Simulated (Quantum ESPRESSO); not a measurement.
# Angle-resolved view of monolayer T-MgBr2, strain -4 %

How far below the vacuum do the levels of monolayer T-MgBr2, strain -4 % lie, and where along the normal do they sit?

Main program and level: Quantum ESPRESSO 7.5; DFT, PBEsol, plane waves, ultrasoft GBRV pseudopotentials, scalar-relativistic.

Report form: the programs' logs are mostly left out.

### 1. The structure

The cell holds 3 atoms: 2 Br and 1 Mg. Its edges and angles: a = 3.658 Å, b = 3.658 Å, c = 18.130 Å, α = 90.0°, β = 90.0°, γ = 120.0°. It derives from MgBr2. How the cell was made: sheets cut from a layered crystal; 1 sheet; biaxial strain (%): -4. Regions: L1, 1 atom (1 Br); L2, 1 atom (1 Mg); L3, 1 atom (1 Br). Vacuum lies along c.

### 2. Relaxing the atoms

The cut or typed positions aren't at rest, and spectra shift with geometry, so the relaxation comes first. A dispersion term is on.

relax.in

```
&control
  calculation = 'relax'
  prefix = 'pes'
  outdir = './tmp'
  pseudo_dir = './pp'
  tprnfor = .true.
  nstep = 45
  forc_conv_thr = 0.00117
/
&system
  ibrav = 0
  nat = 3
  ntyp = 2
  ecutwfc = 40.0
  ecutrho = 200.0
  occupations = 'smearing'
  nbnd = 20
  smearing = 'fd'
  degauss = 0.00147
  vdw_corr = 'dft-d3'
  dftd3_version = 4
/
&electrons
  conv_thr = 1.8e-08
  mixing_beta = 0.3
  electron_maxstep = 120
  mixing_mode = 'local-TF'
/
&ions
/
ATOMIC_SPECIES
Br 79.9040 br_pbesol_v1.4.uspp.F.UPF
Mg 24.3050 mg_pbesol_v1.4.uspp.F.UPF
CELL_PARAMETERS angstrom
 3.657600000 0.000000000 0.000000000
 -1.828800000 3.167574517 0.000000000
 0.000000000 0.000000000 18.130000000
ATOMIC_POSITIONS crystal
Br 0.333333333 0.666666667 0.586321015
Mg 0.000000000 0.000000000 0.500000000
Br 0.666666667 0.333333333 0.413678985
K_POINTS automatic
6 6 1 0 0 0
```

The run is started by

```console
$ OMP_NUM_THREADS=1 mpirun -n 4 pw.x -nk 4 -in relax.in > relax.out
```

It took 76 s on 4 MPI ranks of Intel Xeon at 2.70GHz, shared host.

The steps of the relaxation:

```
step  energy less that of the first step (eV)  largest force (eV/Å)
   1                                   0.0000                0.0632
   2                                  -0.0002                0.0552
   3                                  -0.0003                0.0449
   4                                  -0.0005                0.0307
   5                                  -0.0006                0.0094
```

Final coordinates:

```xyz
3
Lattice="3.6576 0.0000 0.0000 -1.8288 3.1676 0.0000 0.0000 0.0000 18.1300" Properties=species:S:1:pos:R:3
Br    0.0000    2.1117   10.6219
Mg    0.0000    0.0000    9.0650
Br    1.8288    1.0559    7.5081
```

A gap read on the k-mesh alone can miss the band edges.

This step gave:

- free energy: -2809.6116 eV
- Fermi energy: -0.5011 eV
- gap on the k-mesh: 4.886 eV

### 3. Self-consistent run

The self-consistent run comes first.

scf.in

```
&control
  calculation = 'scf'
  prefix = 'pes'
  outdir = './tmp'
  pseudo_dir = './pp'
  tprnfor = .true.
/
&system
  ibrav = 0
  nat = 3
  ntyp = 2
  ecutwfc = 40.0
  ecutrho = 200.0
  occupations = 'smearing'
  nbnd = 20
  smearing = 'fd'
  degauss = 0.00147
/
&electrons
  conv_thr = 1.8e-08
  mixing_beta = 0.3
  electron_maxstep = 120
  mixing_mode = 'local-TF'
/
ATOMIC_SPECIES
Br 79.9040 br_pbesol_v1.4.uspp.F.UPF
Mg 24.3050 mg_pbesol_v1.4.uspp.F.UPF
CELL_PARAMETERS angstrom
 3.657599840 0.000000000 0.000000000
 -1.828799920 3.167572900 0.000000000
 0.000000000 0.000000000 18.129998190
ATOMIC_POSITIONS crystal
Br 0.333333330 0.666666670 0.585874080
Mg 0.000000000 0.000000000 0.500000000
Br 0.666666670 0.333333330 0.414125920
K_POINTS automatic
12 12 1 0 0 0
```

The run is started by

```console
$ OMP_NUM_THREADS=1 mpirun -n 4 pw.x -nk 4 -in scf.in > scf.out
```

Wall time 39 s (4 MPI ranks); 2.6 min of CPU time.

This step gave:

```yaml
free_energy: -2809.1339 eV
fermi_energy: -0.4235 eV
gap_on_the_k_mesh: 4.887 eV
```

### 4. Planar potential and vacuum level

pp.x writes the bare plus Hartree potential and average.x takes its planar mean, whose flat part in the vacuum is the vacuum level.

pp.in

```
&inputpp
  prefix = 'pes'
  outdir = './tmp'
  filplot = 'v.dat'
  plot_num = 11
/
```

average.in

```
1
v.dat
1.0
400
3
3.779
```

The run is started by

```console
$ OMP_NUM_THREADS=1 pp.x -in pp.in > pp.out
$ OMP_NUM_THREADS=1 average.x < average.in > average.out
```

Elapsed: 4.2 s, on 1 MPI rank.

Numbers from this step:

* ionisation potential, upper face: 7.016 eV
* upper vacuum level less the lowest empty level (Kohn–Sham affinity): 2.129 eV
* ionisation potential, lower face: 7.016 eV

The planar mean, electrostatic potential oscillates, so the rows of the table below give means over windows of 0.91 Å about each position, cut where the curve ends. Its maxima inside the range that stand out by 2 % of the span (Å: eV): 7.48: 9.28, 8.39: -0.882, 9.74: -0.882, 10.65: 9.28. Its minima: 6.93: 0.787, 8.11: -1.85, 9.06: -5.92, 10.02: -1.85, 11.20: 0.787.

From the valence-band maximum. The planar mean, electrostatic potential by z; means over each step:

```
z (Å)  planar mean, electrostatic potential (eV)
 0.46                                       7.02
 1.36                                       7.02
 2.27                                       7.02
 3.18                                       7.02
 4.09                                       7.01
 5.00                                       7.00
 5.91                                       6.62
 6.82                                       3.35
 7.73                                       4.36
 8.64                                      -3.04
 9.55                                      -2.72
10.46                                       4.94
11.37                                       3.36
12.28                                       6.70
13.19                                       7.00
14.10                                       7.02
15.01                                       7.02
15.92                                       7.02
16.83                                       7.02
17.74                                       7.02
```

### 5. Bands by layer

The bands are solved at chosen points on the fixed potential, and their plane-wave coefficients give each state's share by layer.

bands.in

```
&control
  calculation = 'bands'
  prefix = 'pes'
  outdir = './tmp'
  pseudo_dir = './pp'
  verbosity = 'high'
/
&system
  ibrav = 0
  nat = 3
  ntyp = 2
  ecutwfc = 40.0
  ecutrho = 200.0
  occupations = 'smearing'
  nbnd = 20
  smearing = 'fd'
  degauss = 0.00147
/
&electrons
  conv_thr = 1.8e-08
  mixing_beta = 0.3
  electron_maxstep = 120
  mixing_mode = 'local-TF'
  diago_full_acc = .true.
/
ATOMIC_SPECIES
Br 79.9040 br_pbesol_v1.4.uspp.F.UPF
Mg 24.3050 mg_pbesol_v1.4.uspp.F.UPF
CELL_PARAMETERS angstrom
 3.657599840 0.000000000 0.000000000
 -1.828799920 3.167572900 0.000000000
 0.000000000 0.000000000 18.129998190
ATOMIC_POSITIONS crystal
Br 0.333333330 0.666666670 0.585874080
Mg 0.000000000 0.000000000 0.500000000
Br 0.666666670 0.333333330 0.414125920
K_POINTS crystal
48
 0.33333333 0.33333333 0.00000000 1
 0.31666667 0.31666667 0.00000000 1
 0.30000000 0.30000000 0.00000000 1
 0.28333333 0.28333333 0.00000000 1
 0.26666667 0.26666667 0.00000000 1
 0.25000000 0.25000000 0.00000000 1
 ! [... 40 more points ...]
 0.36666667 0.26666667 0.00000000 1
 0.35000000 0.30000000 0.00000000 1
```

The run is started by

```console
$ OMP_NUM_THREADS=1 mpirun -n 4 pw.x -nk 4 -in bands.in > bands.out
```

Run time: 74 s. Hardware: 4 MPI ranks.

A(k,E), total over k along the path and E. Zero: valence-band maximum.

Values in eV⁻¹, 12 rows by 16 columns, each cell a mean:
```
1.54 1.16 1.72 2.06 2.42 2.11 1.76 1.85 2.46 1.95 1.13 0.96 0.74 1.47 1.62 1.58
0.86 0.89 0.82 0.74 0.93 0.87 1.16 1.06 0.84 1.32 1.68 1.24 1.20 0.89 0.92 0.87
0.04 0.03 0.03 0.04 0.12 0.80 0.91 0.90 0.44 0.06 0.09 0.60 0.85 0.43 0.06 0.04
0.01 0.01 0.02 0.02 0.03 0.04 0.08 0.06 0.03 0.02 0.02 0.03 0.03 0.02 0.02 0.01
0.01 0.01 0.01 0.02 0.02 0.02 0.03 0.03 0.02 0.02 0.02 0.02 0.02 0.02 0.01 0.01
0.01 0.01 0.02 0.02 0.02 0.03 0.04 0.03 0.03 0.02 0.02 0.02 0.02 0.02 0.01 0.01
0.02 0.03 0.03 0.04 0.06 0.09 0.14 0.11 0.07 0.05 0.04 0.04 0.04 0.03 0.03 0.02
0.09 0.12 0.22 0.68 1.57 2.75 3.45 3.26 1.94 1.15 0.96 0.82 0.67 0.23 0.11 0.09
1.79 2.00 2.53 2.31 2.53 1.79 1.06 1.26 2.48 2.36 1.92 2.11 2.47 2.74 1.97 1.78
1.48 1.68 1.36 1.64 0.56 0.09 0.07 0.08 0.24 1.08 1.14 0.83 0.61 0.83 1.68 1.49
2.19 1.76 1.48 0.94 0.90 0.87 0.87 0.85 0.88 0.94 1.50 1.49 1.08 1.23 1.66 2.16
0.08 0.09 0.07 0.05 0.05 0.07 0.08 0.08 0.06 0.05 0.07 0.36 0.78 0.61 0.20 0.08
```
Columns: k along the path (Å⁻¹) from 0 to 2.71; rows upwards: E (eV) from -4.77 to 7.65.

A(k,E), top over k along the path and E. Zero: valence-band maximum.

Values in eV⁻¹, 12 rows by 16 columns, each cell a mean:
```
0.36 0.30 0.48 0.62 0.66 0.50 0.41 0.43 0.61 0.51 0.30 0.25 0.19 0.37 0.39 0.37
0.20 0.20 0.18 0.19 0.27 0.27 0.33 0.32 0.25 0.36 0.43 0.32 0.31 0.22 0.22 0.20
0.01 0.01 0.01 0.01 0.03 0.24 0.26 0.27 0.13 0.02 0.02 0.14 0.20 0.10 0.01 0.01
0.00 0.00 0.00 0.01 0.01 0.01 0.02 0.02 0.01 0.01 0.01 0.01 0.01 0.01 0.00 0.00
0.00 0.00 0.00 0.00 0.01 0.01 0.01 0.01 0.01 0.01 0.01 0.01 0.01 0.00 0.00 0.00
0.00 0.00 0.00 0.01 0.01 0.01 0.01 0.01 0.01 0.01 0.01 0.01 0.01 0.01 0.00 0.00
0.01 0.01 0.01 0.01 0.02 0.03 0.05 0.04 0.03 0.02 0.01 0.01 0.01 0.01 0.01 0.01
0.03 0.04 0.07 0.24 0.56 0.97 1.22 1.15 0.68 0.41 0.35 0.30 0.24 0.08 0.04 0.03
0.56 0.64 0.85 0.77 0.83 0.57 0.32 0.39 0.81 0.78 0.61 0.67 0.78 0.88 0.63 0.56
0.49 0.53 0.41 0.52 0.18 0.03 0.02 0.02 0.07 0.34 0.37 0.25 0.18 0.25 0.53 0.49
0.65 0.53 0.43 0.25 0.23 0.22 0.22 0.21 0.22 0.24 0.43 0.45 0.33 0.38 0.50 0.64
0.02 0.03 0.02 0.01 0.01 0.02 0.02 0.02 0.01 0.01 0.02 0.11 0.23 0.18 0.06 0.02
```
Columns: k along the path (Å⁻¹) from 0 to 2.71; rows upwards: E (eV) from -4.77 to 7.65.

A(k,E), middle over k along the path and E. Zero: valence-band maximum.

Values in eV⁻¹, 12 rows by 16 columns, each cell a mean:
```
0.48 0.34 0.41 0.34 0.20 0.10 0.05 0.06 0.16 0.22 0.24 0.21 0.16 0.32 0.44 0.50
0.29 0.28 0.24 0.17 0.15 0.06 0.07 0.06 0.10 0.23 0.34 0.26 0.24 0.21 0.28 0.29
0.01 0.01 0.01 0.01 0.02 0.11 0.12 0.12 0.06 0.01 0.02 0.14 0.20 0.11 0.02 0.01
0.00 0.00 0.00 0.00 0.00 0.00 0.01 0.01 0.00 0.00 0.00 0.01 0.01 0.01 0.00 0.00
0.00 0.00 0.00 0.00 0.00 0.00 0.00 0.00 0.00 0.00 0.00 0.00 0.00 0.00 0.00 0.00
0.00 0.00 0.00 0.00 0.00 0.00 0.00 0.00 0.00 0.00 0.00 0.00 0.00 0.00 0.00 0.00
0.00 0.00 0.00 0.00 0.00 0.00 0.01 0.00 0.00 0.00 0.00 0.00 0.00 0.00 0.00 0.00
0.01 0.01 0.01 0.03 0.06 0.11 0.14 0.13 0.08 0.04 0.03 0.02 0.02 0.01 0.01 0.01
0.17 0.15 0.15 0.13 0.15 0.12 0.08 0.09 0.14 0.14 0.14 0.18 0.22 0.22 0.16 0.16
0.10 0.16 0.16 0.14 0.05 0.01 0.01 0.01 0.02 0.09 0.10 0.10 0.08 0.10 0.16 0.10
0.25 0.19 0.19 0.19 0.22 0.22 0.22 0.22 0.22 0.21 0.22 0.17 0.11 0.13 0.18 0.25
0.01 0.01 0.01 0.01 0.01 0.02 0.02 0.02 0.01 0.01 0.01 0.04 0.09 0.07 0.02 0.01
```
Columns: k along the path (Å⁻¹) from 0 to 2.71; rows upwards: E (eV) from -4.77 to 7.65.

Peaks of A(k,E) at the labelled points: for each region the eleven nearest the zero at most, each over 6 % of that point's highest, and the highest may be left out; weight and spread sum the levels within three half widths or 0.3 eV, so near peaks share levels. Peaks of the spectral function, the first 40 of 65 rows:

```
point  weight on  E (eV)  A (1/eV)  weight near the peak  rms spread of levels (eV)
    K      total   -3.31      4.23                     1                          0
    K      total   -2.83     8.167                     2                          0
    K      total   -2.29     4.199                     1                          0
    K      total   -1.09     7.934                     2                          0
    K      total    6.25     3.974                     1                          0
    K      total    7.57     7.879                     2                          0
    K        top   -3.31     1.238                 0.292                          0
    K        top   -2.83     2.414                  0.59                          0
    K        top   -2.29     1.513                 0.364                          0
    K        top   -1.09     2.463                 0.621                          0
    K        top    6.25     0.906                 0.228                          0
    K        top    7.57     1.857                 0.471                          0
    K     middle   -3.31     0.438                 0.103                          0
    K     middle   -2.83     1.029                 0.255                          0
    K     middle   -1.09     0.751                 0.189                          0
    K     middle    6.25     1.336                 0.337                          0
    K     middle    7.57     2.489                 0.632                          0
    Γ      total   -3.53     3.989                     1                          0
    Γ      total   -1.07     4.103                     1                          0
    Γ      total   -0.31     8.503                     2                          0
    Γ      total   -0.01     8.474                     4                      0.152
    Γ      total    4.89     3.989                     1                          0
    Γ      total    6.05     4.093                     1                          0
    Γ      total    6.81     6.313                     2                      0.042
    Γ        top   -3.53     0.995                 0.249                          0
    Γ        top   -1.07     1.222                 0.296                          0
    Γ        top   -0.31     2.941                  0.69                          0
    Γ        top   -0.01     3.081                  1.42                      0.152
    Γ        top    4.89     1.159                 0.291                          0
    Γ        top    6.05     1.252                 0.308                          0
    Γ        top    6.85     1.573                 0.461                      0.039
    Γ     middle   -3.53     1.037                 0.261                          0
    Γ     middle   -1.07     0.302                 0.075                          0
    Γ     middle   -0.31     0.428                 0.103                          0
    Γ     middle   -0.01     0.249                 0.158                      0.144
    Γ     middle    4.89      0.55                 0.139                          0
    Γ     middle    6.05     0.295                 0.073                          0
    Γ     middle    6.85     0.171                 0.047                      0.035
    M      total   -3.91     4.065                     1                          0
    M      total   -3.39      4.09                     1                          0
```

States with weight above 0.08 nearest the zero at K of the zone, within the window kept, -3.9 to 7.7 eV (levels that the program groups as degenerate share a row):

```
E (eV)  weight, total  weight, top  weight, middle
 -3.31           1.00         0.29            0.10
 -2.83           2.00         0.59            0.26
 -2.28           1.00         0.36            0.02
 -1.09           2.00         0.62            0.19
  6.25           1.00         0.23            0.34
  7.57           2.00         0.47            0.63
```

States with weight above 0.08 nearest the zero at Γ of the zone, within the window kept, -3.9 to 7.7 eV (levels that the program groups as degenerate share a row):

```
E (eV)  weight, total  weight, top  weight, middle
 -3.53           1.00         0.25            0.26
 -1.06           1.00         0.30            0.07
 -0.30           2.00         0.69            0.10
  0.00           2.00         0.73            0.06
  4.89           1.00         0.29            0.14
  6.05           1.00         0.31            0.07
  6.78           1.00         0.14            0.01
  6.86           1.00         0.32            0.04
```

States with weight above 0.08 nearest the zero at M of the zone, within the window kept, -3.9 to 7.7 eV (levels that the program groups as degenerate share a row):

```
E (eV)  weight, total  weight, top  weight, middle
 -3.90           1.00         0.29            0.12
 -3.38           1.00         0.32            0.10
 -1.70           1.00         0.29            0.14
 -1.20           1.00         0.33            0.07
 -1.04           1.00         0.29            0.11
 -0.61           1.00         0.37            0.02
  5.39           1.00         0.23            0.24
  6.47           1.00         0.26            0.18
  6.70           1.00         0.25            0.23
```

### 6. Results

```
ionisation potential          : 7.02 eV
electron affinity (Kohn–Sham) : 2.13 eV
```

**Reading.** The valence top of monolayer T-MgBr2, strain -4 % lies 7.02 eV below the vacuum and the lowest empty level 2.13 eV. The gap on the path is direct at Γ. The strain counts from the parent's lattice, not from this functional's own. The affinity uses the Kohn–Sham gap, which is too small, so the true affinity is lower and the true ionisation potential usually higher.

[Logs are printed without paths, hosts, clocks, repeated set-up lines and the standing remarks that a program may print on its own settings, such as how far it seeks lower states.]

[Hosts, paths, dates, database ids (printed as entryN), source tags and the programs' standing remarks are cut or masked in the printed files.]

[Maps of the electrostatic potential energy from the unnamed code leave out the sawtooth potential of an applied field or a dipole correction, so their vacuum need not be flat; work functions include it.]
